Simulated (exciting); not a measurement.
# Core excitons at the Se K edge of NaScSe2

Wanted: the near-edge spectrum and the bound core excitons at the Se K edge of NaScSe2.

Main program and level: exciting sodium; X-ray absorption, core-level Bethe-Salpeter equation, exchange and statically screened direct term, Tamm-Dancoff, all-electron LAPW+lo PBEsol.

This is a report of a sequence of runs, with most program output left out.

### 1. Set-up

It takes space group R-3m (No. 166, trigonal). Conventional cell: a = 3.919 Å, b = 3.919 Å, c = 20.708 Å, α = 90.00°, β = 90.00°, γ = 120.00°. Nearest to Se lie 3 Sc at 2.72 Å and 3 Na at 2.98 Å. Sc has 6 Se at 2.72 Å nearest. Nearest to Na lie 6 Se at 2.98 Å. Farther neighbours and most contacts between anions are not listed.

Coordinates:

```cif
data_structure
_symmetry_space_group_name_H-M 'R-3m:H'
_symmetry_Int_Tables_number 166
_cell_length_a 3.9191
_cell_length_b 3.9191
_cell_length_c 20.7080
_cell_angle_alpha 90.000
_cell_angle_beta 90.000
_cell_angle_gamma 120.000
_cell_volume 275.45
loop_
_atom_site_label
_atom_site_type_symbol
_atom_site_symmetry_multiplicity
_atom_site_Wyckoff_symbol
_atom_site_fract_x
_atom_site_fract_y
_atom_site_fract_z
_atom_site_occupancy
Se1 Se 6 c 0.66667 0.33333 0.09375 1
Sc1 Sc 3 b 0.33333 0.66667 0.16667 1
Na1 Na 3 a 0.00000 0.00000 0.00000 1
```

Differences between curves are given as r.m.s. difference over r.m.s. height.

### 2. The self-consistent potential

The species files are the program's own, with muffin-tin radii set in the input.

File input.xml:

```
<input>
  <title>NaScSe2</title>
  <structure speciespath="." autormt="false" epslat="1.0e-5">
    <crystal>
      <basevect>3.7030127614 2.1379354146 13.0441558263</basevect>
      <basevect>-3.7030127614 2.1379354146 13.0441558263</basevect>
      <basevect>0.0000000000 -4.2758708292 13.0441558263</basevect>
    </crystal>
    <species speciesfile="Se.xml" rmt="2.300">
      <atom coord="0.7604200000 0.7604200000 0.7604200000"/>
      <atom coord="0.2395800000 0.2395800000 0.2395800000"/>
    </species>
    <species speciesfile="Sc.xml" rmt="2.300">
      <atom coord="0.5000000000 0.5000000000 0.5000000000"/>
    </species>
    <species speciesfile="Na.xml" rmt="2.300">
      <atom coord="0.0000000000 0.0000000000 0.0000000000"/>
    </species>
  </structure>
  <groundstate do="fromscratch" xctype="GGA_PBE_SOL" ngridk="3 3 3" rgkmax="7" gmaxvr="14" nempty="8" swidth="0.001" maxscl="100" epsengy="1e-5"/>
</input>
```

On the command line:

```sh
OMP_NUM_THREADS=1 mpirun -n 4 exciting
```

It took 30 s on 4 MPI ranks of Intel Xeon 6975P-C (Granite Rapids), shared host.

The warnings file holds hints only, no warning.

The mesh shows a gap of 1.32 eV. Core levels (Dirac, from the valence top):

| atom | level | energy (eV) |
| --- | --- | --- |
| Se | 2s1/2 | -1598.5 |
| Se | 2p1/2 | -1433.6 |
| Se | 2p3/2 | -1391.9 |
| Se | 3s1/2 | -206.3 |
| Se | 3p1/2 | -149.9 |
| Se | 3p3/2 | -144.1 |
| Sc | 1s1/2 | -4385.5 |
| Sc | 2s1/2 | -468.3 |
| Sc | 2p1/2 | -385.7 |
| Sc | 2p3/2 | -381.0 |
| Na | 1s1/2 | -1025.3 |

### 3. A richer basis for the empty states

Each species file gets more local orbitals, built from u and its energy derivative at 0.15 Ha and u at 0.9 Ha.

input.xml is that of step 2.

File SPECIES.xml, added lines:

```
<lo l="L">  <!-- L = 0, 1, 2 -->
  <wf matchingOrder="0" trialEnergy="0.1500" searchE="false"/>
  <wf matchingOrder="1" trialEnergy="0.1500" searchE="false"/>
  <wf matchingOrder="0" trialEnergy="0.9000" searchE="false"/>
</lo>
```

On the command line:

```sh
OMP_NUM_THREADS=1 mpirun -n 4 exciting
```

It took 30 s on 4 MPI ranks.

Against the first ground state the total energy moves by -8 meV an atom and the gap by 0.00 eV.

### 4. Screening, kernels and BSE for Se atom 1

The absorber has 3 Sc at 2.72 Å and 3 Na at 2.98 Å (distorted octahedral, site symmetry 3m).

input.xml: that of step 3 with these lines changed.

```diff
@@ -19,3 +19,20 @@
   </structure>
-  <groundstate do="fromscratch" xctype="GGA_PBE_SOL" ngridk="3 3 3" rgkmax="7" gmaxvr="14" nempty="8" swidth="0.001" maxscl="100" epsengy="1e-5"/>
+  <groundstate do="skip" xctype="GGA_PBE_SOL" ngridk="3 3 3" rgkmax="7" gmaxvr="14" nempty="8" swidth="0.001" maxscl="100" epsengy="1e-5"/>
+  <xs xstype="BSE" ngridk="3 3 3" ngridq="3 3 3" vkloff="0.097 0.273 0.493" rgkmax="7" nempty="41" gqmax="3" lmaxapwwf="5" lmaxemat="2" broad="0.04300" tevout="true">
+    <energywindow intv="458.403 460.020" points="439"/>
+    <screening screentype="full" nempty="66"/>
+    <BSE xas="true" xasspecies="1" xasatom="1" xasedge="K" bsetype="singlet" nstlxas="1 37"/>
+    <qpointset>
+      <qpoint>0 0 0</qpoint>
+    </qpointset>
+    <plan>
+      <doonly task="xsgeneigvec"/>
+      <doonly task="writepmatxs"/>
+      <doonly task="scrgeneigvec"/>
+      <doonly task="scrwritepmat"/>
+      <doonly task="screen"/>
+      <doonly task="scrcoulint"/>
+      <doonly task="exccoulint"/>
+    </plan>
+  </xs>
 </input>
```

File input.xml for the last start (plan only):

```
  <plan>
    <doonly task="bse"/>
  </plan>
```

On the command line:

```sh
OMP_NUM_THREADS=1 mpirun -n 4 exciting
OMP_NUM_THREADS=4 exciting
```

Wall time 13 min (4 MPI ranks).

Wall time by task: xsgeneigvec 4.2 s, writepmatxs 5.2 s, scrgeneigvec 3.1 s, scrwritepmat 3.5 s, screen 1.7 min, scrcoulint 3.1 min, exccoulint 7.6 min, bse 7.2 s.

The Se K spectrum of Se atom 1 (energy from the Kohn–Sham onset, core level to the lowest empty state found on the meshes used, 12485.74 eV; the shifted mesh sets it, since it comes nearer the band minimum than the ground-state mesh; Im ε scaled to the maximum of the singlet run; cut below the end of the band set):

```csv
E (eV),isotropic,ε ⊥ c,ε ∥ c
-9.5,0.03,0.03,0.03
-9.0,0.03,0.03,0.03
-8.5,0.03,0.03,0.03
-8.0,0.03,0.03,0.03
-7.5,0.04,0.04,0.04
-7.0,0.04,0.04,0.04
-6.5,0.04,0.04,0.04
-6.0,0.05,0.05,0.05
-5.5,0.06,0.06,0.06
-5.0,0.06,0.06,0.06
-4.5,0.07,0.07,0.07
-4.0,0.09,0.09,0.08
-3.5,0.10,0.10,0.10
-3.0,0.12,0.13,0.12
-2.5,0.16,0.16,0.16
-2.0,0.21,0.21,0.21
-1.5,0.28,0.28,0.28
-1.0,0.39,0.39,0.39
-0.5,0.51,0.53,0.49
0.0,0.62,0.66,0.55
0.5,0.70,0.74,0.61
1.0,0.74,0.78,0.67
1.5,0.76,0.77,0.73
2.0,0.74,0.72,0.78
2.5,0.73,0.69,0.83
3.0,0.77,0.71,0.90
3.5,0.84,0.78,0.98
4.0,0.90,0.84,1.02
4.5,0.93,0.91,0.99
5.0,0.97,0.99,0.95
5.5,1.00,1.05,0.90
6.0,0.99,1.05,0.86
6.5,0.94,1.00,0.84
7.0,0.89,0.94,0.80
7.5,0.84,0.88,0.76
8.0,0.79,0.82,0.73
8.5,0.73,0.75,0.69
9.0,0.68,0.69,0.66
9.5,0.64,0.64,0.63
10.0,0.62,0.62,0.63
10.5,0.60,0.58,0.63
11.0,0.57,0.54,0.61
11.5,0.53,0.50,0.60
12.0,0.51,0.47,0.58
12.5,0.48,0.44,0.57
13.0,0.47,0.43,0.56
13.5,0.48,0.45,0.54
14.0,0.48,0.46,0.53
14.5,0.48,0.47,0.51
15.0,0.47,0.46,0.49
15.5,0.46,0.45,0.48
16.0,0.45,0.44,0.47
16.5,0.44,0.43,0.45
17.0,0.43,0.43,0.44
17.5,0.44,0.44,0.42
18.0,0.44,0.46,0.41
18.5,0.44,0.47,0.39
19.0,0.44,0.47,0.39
19.5,0.43,0.45,0.38
20.0,0.41,0.43,0.37
```

Maxima (height): 1.5 eV (0.76) and 5.6 eV (1.00).

The Hamiltonian has 1998 rows. The lowest groups of eigenvalues and the brightest ones, on the scale above. Core spinors bring spin-forbidden partners, so dark means forbidden by spin or by symmetry, and the shifted mesh splits states that symmetry would keep together:

```csv
energy (eV),states within 10 meV,relative strength
-0.694,2,0.79
-0.640,2,0.61
-0.408,2,0.80
-0.333,2,0.22
-0.281,2,0.14
-0.180,2,0.15
-0.125,2,1.00
1.154,2,0.78
3.335,2,0.86
3.527,4,0.91
5.226,2,0.80
```

### 5. Independent particles

input.xml: that of step 4 with these lines changed.

```diff
@@ -23,3 +23,3 @@
     <screening screentype="full" nempty="66"/>
-    <BSE xas="true" xasspecies="1" xasatom="1" xasedge="K" bsetype="singlet" nstlxas="1 37"/>
+    <BSE xas="true" xasspecies="1" xasatom="1" xasedge="K" bsetype="IP" nstlxas="1 37"/>
     <qpointset>
@@ -28,9 +28,3 @@
     <plan>
-      <doonly task="xsgeneigvec"/>
-      <doonly task="writepmatxs"/>
-      <doonly task="scrgeneigvec"/>
-      <doonly task="scrwritepmat"/>
-      <doonly task="screen"/>
-      <doonly task="scrcoulint"/>
-      <doonly task="exccoulint"/>
+      <doonly task="bse"/>
     </plan>
```

On the command line:

```sh
OMP_NUM_THREADS=4 exciting
```

It took 3 s on 4 threads.

Maxima (height): 8.3 eV (0.87) and 16.2 eV (0.58). The spectrum differs from the singlet run by 33 % r.m.s. Moving the earlier curve by +2.7 eV leaves 16 %. The highest maximum lies at 8.3 eV (0.87), against 5.6 eV (1.00).

### 6. Exchange alone

input.xml: that of step 5 with these lines changed.

```diff
@@ -23,3 +23,3 @@
     <screening screentype="full" nempty="66"/>
-    <BSE xas="true" xasspecies="1" xasatom="1" xasedge="K" bsetype="IP" nstlxas="1 37"/>
+    <BSE xas="true" xasspecies="1" xasatom="1" xasedge="K" bsetype="RPA" nstlxas="1 37"/>
     <qpointset>
```

On the command line:

```sh
OMP_NUM_THREADS=4 exciting
```

It took 9 s on 4 threads.

Maxima (height): 8.3 eV (0.87) and 16.2 eV (0.58). The spectrum is that of the independent-particle run within 1 %.

### 7. Broadening

Changed against the first singlet run: half width (eV) from 1.17 to 3.51.

input.xml: that of step 6 with these lines changed.

```diff
@@ -20,6 +20,6 @@
   <groundstate do="skip" xctype="GGA_PBE_SOL" ngridk="3 3 3" rgkmax="7" gmaxvr="14" nempty="8" swidth="0.001" maxscl="100" epsengy="1e-5"/>
-  <xs xstype="BSE" ngridk="3 3 3" ngridq="3 3 3" vkloff="0.097 0.273 0.493" rgkmax="7" nempty="41" gqmax="3" lmaxapwwf="5" lmaxemat="2" broad="0.04300" tevout="true">
+  <xs xstype="BSE" ngridk="3 3 3" ngridq="3 3 3" vkloff="0.097 0.273 0.493" rgkmax="7" nempty="41" gqmax="3" lmaxapwwf="5" lmaxemat="2" broad="0.12899" tevout="true">
     <energywindow intv="458.403 460.020" points="439"/>
     <screening screentype="full" nempty="66"/>
-    <BSE xas="true" xasspecies="1" xasatom="1" xasedge="K" bsetype="RPA" nstlxas="1 37"/>
+    <BSE xas="true" xasspecies="1" xasatom="1" xasedge="K" bsetype="singlet" nstlxas="1 37"/>
     <qpointset>
```

On the command line:

```sh
OMP_NUM_THREADS=4 exciting
```

Wall time 6 s (4 threads).

The spectrum differs from the singlet run by 22 % r.m.s. The highest maximum lies at 5.6 eV (0.70), against 5.6 eV (1.00). Only the width of each line changes; the area stays. A table step wider than the lines misses their tops.

```
E (eV)  first run  this run
 -11.0       0.02      0.06
 -10.0       0.02      0.07
  -9.0       0.03      0.08
  -8.0       0.03      0.09
  -7.0       0.04      0.11
  -6.0       0.05      0.13
  -5.0       0.06      0.16
  -4.0       0.09      0.19
  -3.0       0.12      0.24
  -2.0       0.21      0.31
  -1.0       0.39      0.39
   0.0       0.62      0.46
   1.0       0.74      0.53
   2.0       0.74      0.59
   3.0       0.77      0.64
   4.0       0.90      0.67
   5.0       0.97      0.69
   6.0       0.99      0.70
   7.0       0.89      0.68
   8.0       0.79      0.65
   9.0       0.68      0.61
  10.0       0.62      0.57
  11.0       0.57      0.53
  12.0       0.51      0.50
  13.0       0.47      0.48
  14.0       0.48      0.45
  15.0       0.47      0.44
  16.0       0.45      0.42
  17.0       0.43      0.40
  18.0       0.44      0.39
  19.0       0.44      0.37
  20.0       0.41      0.34
```

### 8. Local-field cutoff

Changed against the first singlet run: cutoff of the kernels (bohr⁻¹) from 3 to 1.5.

input.xml: that of step 7 with these lines changed.

```diff
@@ -20,3 +20,3 @@
   <groundstate do="skip" xctype="GGA_PBE_SOL" ngridk="3 3 3" rgkmax="7" gmaxvr="14" nempty="8" swidth="0.001" maxscl="100" epsengy="1e-5"/>
-  <xs xstype="BSE" ngridk="3 3 3" ngridq="3 3 3" vkloff="0.097 0.273 0.493" rgkmax="7" nempty="41" gqmax="3" lmaxapwwf="5" lmaxemat="2" broad="0.12899" tevout="true">
+  <xs xstype="BSE" ngridk="3 3 3" ngridq="3 3 3" vkloff="0.097 0.273 0.493" rgkmax="7" nempty="41" gqmax="1.5" lmaxapwwf="5" lmaxemat="2" broad="0.04300" tevout="true">
     <energywindow intv="458.403 460.020" points="439"/>
@@ -28,3 +28,6 @@
     <plan>
-      <doonly task="bse"/>
+      <doonly task="xsgeneigvec"/>
+      <doonly task="screen"/>
+      <doonly task="scrcoulint"/>
+      <doonly task="exccoulint"/>
     </plan>
```

File input.xml for the last start (plan only):

```
  <plan>
    <doonly task="bse"/>
  </plan>
```

On the command line:

```sh
OMP_NUM_THREADS=1 mpirun -n 4 exciting
OMP_NUM_THREADS=4 exciting
```

Run time: 4.4 min. Hardware: 4 MPI ranks.

Wall time by task: xsgeneigvec 4.8 s, screen 88 s, scrcoulint 2 min, exccoulint 46 s, bse 3.5 s.

These settings are cheaper. Against the singlet run the r.m.s. difference is 6 %. The highest maximum lies at 5.9 eV (0.93), against 5.6 eV (1.00). The kernels miss the short-range part of the Coulomb interaction, its components above their cutoff.

```csv
E (eV),first run,this run
-9.0,0.03,0.03
-8.0,0.03,0.03
-7.0,0.04,0.04
-6.0,0.05,0.05
-5.0,0.06,0.06
-4.0,0.09,0.08
-3.0,0.12,0.12
-2.0,0.21,0.20
-1.0,0.39,0.38
0.0,0.62,0.60
1.0,0.74,0.71
2.0,0.74,0.68
3.0,0.77,0.70
4.0,0.90,0.81
5.0,0.97,0.89
6.0,0.99,0.93
7.0,0.89,0.87
8.0,0.79,0.79
9.0,0.68,0.69
10.0,0.62,0.63
11.0,0.57,0.59
12.0,0.51,0.53
13.0,0.47,0.49
14.0,0.48,0.51
15.0,0.47,0.49
16.0,0.45,0.48
17.0,0.43,0.46
18.0,0.44,0.47
19.0,0.44,0.47
20.0,0.41,0.45
```

### 9. Ground state with other settings

In this try the input is made faulty on purpose, to show what that does.

File input.xml:

```
<input>
  <title>NaScSe2</title>
  <structure speciespath="." autormt="false" epslat="1.0e-5">
    <crystal>
      <basevect>3.7030127614 2.1379354146 13.0441558263</basevect>
      <basevect>-3.7030127614 2.1379354146 13.0441558263</basevect>
      <basevect>0.0000000000 -4.2758708292 13.0441558263</basevect>
    </crystal>
    <species speciesfile="Se.xml" rmt="2.300">
      <atom coord="0.7604200000 0.7604200000 0.7604200000"/>
      <atom coord="0.2395800000 0.2395800000 0.2395800000"/>
    </species>
    <species speciesfile="Sc.xml" rmt="2.300">
      <atom coord="0.5000000000 0.5000000000 0.5000000000"/>
    </species>
    <species speciesfile="Na.xml" rmt="2.300">
      <atom coord="0.0000000000 0.0000000000 0.0000000000"/>
    </species>
  </structure>
  <groundstate do="fromscratch" xctype="GGA_PBE_SOL" ngridk="3 3 3" rgkmax="7" gmaxvr="14" nempty="8" swidth="0.001" maxscl="3" epsengy="1e-5"/>
</input>
```

SPECIES.xml, added lines is that of step 3.

On the command line:

```sh
OMP_NUM_THREADS=1 mpirun -n 4 exciting
```

It took 7.5 s on 4 MPI ranks.

The fault put into the input: the self-consistent loop is cut at three steps.

### 10. The levels of theory side by side

```
  level  curve passes 0.15 (eV)  highest maximum (eV)  its height
     IP                    -0.7                   8.3        0.87
    RPA                    -0.7                   8.3        0.87
singlet                    -2.5                   5.6        1.00
```

| E (eV) | IP | RPA | singlet |
| --- | --- | --- | --- |
| -9.0 | 0.02 | 0.02 | 0.03 |
| -8.0 | 0.02 | 0.02 | 0.03 |
| -7.0 | 0.03 | 0.03 | 0.04 |
| -6.0 | 0.03 | 0.03 | 0.05 |
| -5.0 | 0.04 | 0.04 | 0.06 |
| -4.0 | 0.05 | 0.05 | 0.09 |
| -3.0 | 0.06 | 0.06 | 0.12 |
| -2.0 | 0.08 | 0.08 | 0.21 |
| -1.0 | 0.13 | 0.13 | 0.39 |
| 0.0 | 0.24 | 0.24 | 0.62 |
| 1.0 | 0.38 | 0.38 | 0.74 |
| 2.0 | 0.48 | 0.48 | 0.74 |
| 3.0 | 0.52 | 0.52 | 0.77 |
| 4.0 | 0.55 | 0.55 | 0.90 |
| 5.0 | 0.64 | 0.64 | 0.97 |
| 6.0 | 0.73 | 0.73 | 0.99 |
| 7.0 | 0.83 | 0.83 | 0.89 |
| 8.0 | 0.87 | 0.87 | 0.79 |
| 9.0 | 0.84 | 0.84 | 0.68 |
| 10.0 | 0.75 | 0.75 | 0.62 |
| 11.0 | 0.72 | 0.72 | 0.57 |
| 12.0 | 0.67 | 0.67 | 0.51 |
| 13.0 | 0.62 | 0.62 | 0.47 |
| 14.0 | 0.57 | 0.57 | 0.48 |
| 15.0 | 0.57 | 0.57 | 0.47 |
| 16.0 | 0.58 | 0.58 | 0.45 |
| 17.0 | 0.57 | 0.57 | 0.43 |
| 18.0 | 0.55 | 0.55 | 0.44 |
| 19.0 | 0.54 | 0.54 | 0.44 |
| 20.0 | 0.57 | 0.57 | 0.41 |

### 11. What came out

```json
{"absorber and edge": "Se K, atom 1", "surroundings": "3 Sc at 2.72 Å and 3 Na at 2.98 Å (distorted octahedral, site symmetry 3m)", "first bright state": "-0.69 eV from the Kohn–Sham onset, on this mesh", "highest maximum": "5.6 eV", "cost of the BSE run": "13 min on 4 MPI ranks of Intel Xeon 6975P-C (Granite Rapids), shared host; the last task ran on as many threads"}
```

**Reading.** Is a core exciton bound? Yes on this mesh: the first bright state (over 5 % of the brightest) lies at -0.69 eV from the Kohn–Sham onset. Changing the half width (eV) from 1.17 to 3.51 alters the spectrum by 22 % r.m.s. Exchange alone changes the independent-particle spectrum by 0.0 % r.m.s. With 27 k points the binding energies are rough, and fine structure above the first lines is partly noise of the mesh. Exchange and the short-range direct term aren't converged in the kernel cutoff. The zero comes from the shifted mesh, which comes near the band minimum without meeting it. The Kohn–Sham onset, 12486 eV, is no photon energy (tabulated edge of the element: 12658 eV): the scale needs a rigid shift. No quasiparticle correction widens the gap or stretches the bands. Vibrations and energy-dependent lifetimes are left out. The structure is a published determination, not relaxed.

[Logs are printed without paths, hosts, clocks, repeated set-up lines and the standing remarks that a program may print on its own settings, such as how far it seeks lower states.]

[Hosts, paths, dates, database ids (printed as entryN), source tags and the programs' standing remarks are cut or masked in the printed files.]
